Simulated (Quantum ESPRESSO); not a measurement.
# GaAs (F-43m): what a setting does to the phonons, part 4 of 4

Wanted: convergence of the phonon frequencies of GaAs (F-43m).

Quantum ESPRESSO 7.5; DFT LDA, scalar-relativistic, plane waves, GBRV ultrasoft pseudopotentials.

So far. Step 19 (Zone-centre response, k mesh 14×14×14): The highest optical mode without the LO-TO term lies at 269.8 cm⁻¹, -0.0 from the run before. The relaxed cell has a = 5.609 Å (conventional setting).

## Step 20: Ground state, k mesh 16×16×16

The input, scf.in:

```
 &control
    calculation='scf',
    prefix='x',
    outdir='./tmp',
    pseudo_dir='./pseudo',
    tprnfor=.true.,
    tstress=.true.,
 /
 &system
    ibrav=2,
    celldm(1)=10.60017176,
    nat=2,
    ntyp=2,
    ecutwfc=50.0,
    ecutrho=400.0,
    occupations='fixed',
    nbnd=14,
 /
 &electrons
    conv_thr=1.0d-12,
    mixing_beta=0.7,
    electron_maxstep=100,
 /
ATOMIC_SPECIES
 Ga     69.7230  Ga.upf
 As     74.9216  As.upf
ATOMIC_POSITIONS crystal
 Ga     0.000000000   0.000000000   0.000000000
 As     0.250000000   0.250000000   0.250000000
K_POINTS automatic
 16 16 16 0 0 0
```

Launch:

```console
OMP_NUM_THREADS=1 mpirun -n 8 pw.x -nk 8 -in scf.in > scf.out
```

Output:

```text
[banners, grids, parts of the stress and lines that vanish by symmetry left out]
[banner, memory and clock lines left out]
Program PWSCF v.7.5

[...]
kinetic-energy cutoff     =      50.0000  Ry
     charge density cutoff     =     400.0000  Ry
     scf convergence threshold =      1.0E-12
[...]
Exchange-correlation= SLA  PZ   NOGX NOGC
                           (   1   1   0   0   0   0   0)
[...]
24 Sym. Ops. (no inversion) found
[...]
number of k points=   145
[...]
End of self-consistent calculation
[...]
highest occupied, lowest unoccupied level (ev):     7.2752    7.7430
!    total energy              =    -454.82735125 Ry
[...]
convergence has been achieved in  15 iterations
[...]
atom    1 type  1   force =     0.00000000   -0.00000000    0.00000000
     atom    2 type  2   force =     0.00000000    0.00000000    0.00000000
     Total force =     0.000000     Total SCF correction =     0.000000
[...]
total   stress  (Ry/bohr**3)                   (kbar)     P=       -0.05
[...]
XML data file, charge density, pseudopotentials, collected wavefunctions
```

Elapsed: 16 s, on 8 MPI ranks of Arm Neoverse V2, shared host.

## Step 21: Zone-centre response, k mesh 16×16×16

It starts from a fresh copy of the ground state of step 20.

The input, ph.in:

```
phonons
 &inputph
    prefix='x',
    outdir='./tmp',
    fildyn='s.dyn',
    tr2_ph=1.0d-18,
    epsil=.true.,
 /
0.000000000000 0.000000000000 0.000000000000
```

Launch:

```console
OMP_NUM_THREADS=1 mpirun -n 8 ph.x -nk 8 -in ph.in > ph.out
```

Output:

```text
[banners, grids, parts of the stress and lines that vanish by symmetry left out]
[banner, memory and clock lines left out]
Program PHONON v.7.5

[...]
Exchange-correlation= PZ
                           (   1   1   0   0   0   0   0)
[...]
kinetic-energy cut-off    =      50.0000  Ry
     charge density cut-off    =     400.0000  Ry
     convergence threshold     =      1.0E-18
[...]
Exchange-correlation= PZ
                           (   1   1   0   0   0   0   0)
[...]
q = (   0.0000000   0.0000000   0.0000000 )
     25 Sym.Ops. (with q -> -q+G )
     G cutoff = 1138.4817  (  39957 G-vectors)     FFT grid: ( 48, 48, 48)
     G cutoff =  569.2409  (  14211 G-vectors)  smooth grid: ( 36, 36, 36)
     number of k points=   145
[...]
Mode symmetry, T_d (-43m)  point group:
[...]
Dielectric constant
[...]
End of electric fields calculation
          Dielectric constant in cartesian axis
[...]
Ey  (       -0.00000        2.06443       -0.00000 )
      Ez  (       -0.00000       -0.00000        2.06443 )
           atom    2  As    Mean Z*:       -2.07681
      Ex  (       -2.07681        0.00000       -0.00000 )
      Ey  (        0.00000       -2.07681       -0.00000 )
      Ez  (       -0.00000       -0.00000       -2.07681 )
          Effective charges Sum: Mean:       -0.01238
[...]
Effective charges (d Force / dE) in cartesian axis with asr applied:
           atom    1  Ga    Mean Z*:        2.07062
[...]
atom    2  As    Mean Z*:       -2.07062
[...]
q = (    0.000000000   0.000000000   0.000000000 )
[...]
freq (    1) =      -0.220086 [THz] =      -7.341271 [cm-1]
     freq (    2) =      -0.220086 [THz] =      -7.341271 [cm-1]
     freq (    3) =      -0.220086 [THz] =      -7.341271 [cm-1]
     freq (    4) =       8.088660 [THz] =     269.808647 [cm-1]
     freq (    5) =       8.088660 [THz] =     269.808647 [cm-1]
     freq (    6) =       8.088660 [THz] =     269.808647 [cm-1]
[...]
Mode symmetry, T_d (-43m)  point group:
     freq (   1-   3) =         -7.3  [cm-1]   --> T_2  G_15 P_4   I+R
     freq (   4-   6) =        269.8  [cm-1]   --> T_2  G_15 P_4   I+R
```

Run time: 6.4 min. Hardware: 8 MPI ranks.

The highest optical mode without the LO-TO term lies at 269.8 cm⁻¹, -0.0 from the run before.

## Step 22: The series together: k divisions

No sum rule. Series, by row:

| k divisions (longest) | mode 1 (cm⁻¹) | mode 2 (cm⁻¹) | mode 3 (cm⁻¹) | mode 4 (cm⁻¹) | mode 5 (cm⁻¹) | mode 6 (cm⁻¹) | mean ε∞ | pressure (GPa) | CPU time (s) |
| --- | --- | --- | --- | --- | --- | --- | --- | --- | --- |
| 4 | -7.43 | -7.43 | -7.43 | 272.7 | 272.7 | 272.7 | 181 | 0.24 | 374.1 |
| 6 | -7.47 | -7.47 | -7.47 | 270.6 | 270.6 | 270.6 | 60.48 | -0.05 | 522.6 |
| 8 | -7.07 | -7.07 | -7.07 | 270.1 | 270.1 | 270.1 | 32.88 | -0.04 | 855.2 |
| 10 | -7.48 | -7.48 | -7.48 | 269.9 | 269.9 | 269.9 | 23.23 | -0.02 | 1186 |
| 12 | -7.6 | -7.6 | -7.6 | 269.9 | 269.9 | 269.9 | 19.06 | -0.01 | 1630 |
| 14 | -7.61 | -7.61 | -7.61 | 269.8 | 269.8 | 269.8 | 17 | -0.01 | 2264 |
| 16 | -7.34 | -7.34 | -7.34 | 269.8 | 269.8 | 269.8 | 15.89 | -0.01 | 3188 |

Shifts of the modes along the series. Table of frequency less that of the tightest run, optical mode 1 by k divisions:

| k divisions | frequency less that of the tightest run, optical mode 1 (cm⁻¹) |
| --- | --- |
| 4.00 | 2.85 |
| 6.00 | 0.75 |
| 8.00 | 0.3 |
| 10.00 | 0.13 |
| 12.00 | 0.05 |
| 14.00 | 0.01 |
| 16.00 | 0 |

The optical modes lie up to 2.9 cm⁻¹ from the reference run of the series, and 0.01 cm⁻¹ in the run next to it. These are the frequencies of ph.x before the sum rule.

## Step 23: Summary of results

```yaml
space_group_after_relaxation: F-43m
volume_per_atom: 22.1 Å³
gap_on_the_k_mesh: 0.467 eV
highest_optical_zone_centre_mode_no_lo_to_term: 270.0 cm⁻¹
highest_mode_moved_by_the_lo_to_term_probably_not_converged_in_the_k_mesh: 281 cm⁻¹
mean_high_frequency_dielectric_constant_probably_not_converged_in_the_k_mesh: 23.2
largest_born_charge_in_size_third_of_the_trace_probably_not_converged_in_the_k_mesh: 2.19 e
mean_static_dielectric_constant_probably_not_converged_in_the_k_mesh: 25.2
imaginary_optical_modes_at_the_zone_centre_no_q_mesh_in_this_session: none
shift_between_the_two_tightest_values_of_k_divisions: 0.0100 cm⁻¹
```

The step to the tightest k divisions moves no mode (acoustic ones at Γ apart) by more than 0.05 cm⁻¹, and from k divisions 6 on these modes hold within 1 cm⁻¹ of the tightest run. Over the series in k divisions the highest listed mode runs from 269.8 to 272.7 cm⁻¹ and the CPU time spans a factor of 8.5. At the LDA level the optical modes of GaAs (F-43m) at the zone centre (no LO-TO term) lie at 270 cm⁻¹. Along the directions run, the highest mode that the macroscopic field moves lies at 281 cm⁻¹. Lattice motion raises the mean dielectric constant from 23.23 to 25.16. The Born charges miss their sum rule by 0.12 e, a sign that the k mesh or the cutoff is short for the field response. ε∞, the Born charges and what follows from them are probably not converged in the k mesh. The Lyddane-Sachs-Teller relation holds: (ωLO/ωTO)² is 1.08 and ε₀/ε∞ is 1.08. These are harmonic frequencies at zero temperature: anharmonic shifts and linewidths and thermal expansion are left out.

[Host names and launcher messages were left out of these logs when they were recorded.]

[Logs are printed without paths, hosts, clocks, repeated set-up lines and the standing remarks that a program may print on its own settings, such as how far it seeks lower states.]

[Hosts, paths, dates, database ids (printed as entryN), source tags and the programs' standing remarks are cut or masked in the printed files.]
